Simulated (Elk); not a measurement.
An input for Elk 11.2.3 (patched build) (CsBr (Fm-3m)):

```
tasks
  0

xctype
  3

rgkmax
  8.5

gmaxvr
  18.0

lmaxapw
  10

lmaxo
  8

nxlo
  2

lorbcnd
  .true.

autolinengy
  .true.

tshift
  .false.

ngridk
  4 4 4

swidth
  0.0005

maxscl
  80

vkloff
  0.05 0.15 0.25

nempty
  10

sppath
  './'

avec
  -0.0000000000 6.9183535947 6.9183535947
  6.9183535947 -0.0000000000 6.9183535947
  6.9183535947 6.9183535947 -0.0000000000

atoms
  2
  'Cs.in'
  1
  0.0000000000 0.0000000000 0.0000000000
  'Br.in'
  1
  0.5000000000 0.5000000000 0.5000000000
```

```sh
OMP_NUM_THREADS=4 elk > log
```

Q: Estimate wall time and host memory on 4 threads of Arm Neoverse V1, shared host.

It took 42 s; on shared hardware allow 21 s to 83 s. Peak host memory was 0.28 GiB.

[Paths, hosts, dates, memory and timing lines, banners, echoed tables and standing remarks are left out of the program output.]

[Logs are printed without paths, hosts, clocks, repeated set-up lines and the standing remarks that a program may print on its own settings, such as how far it seeks lower states.]

[Runs of the session that timed out or met a known fault of the program may be left out.]

[Hosts, paths, dates, database ids (printed as entryN), source tags and the programs' standing remarks are cut or masked in the printed files.]
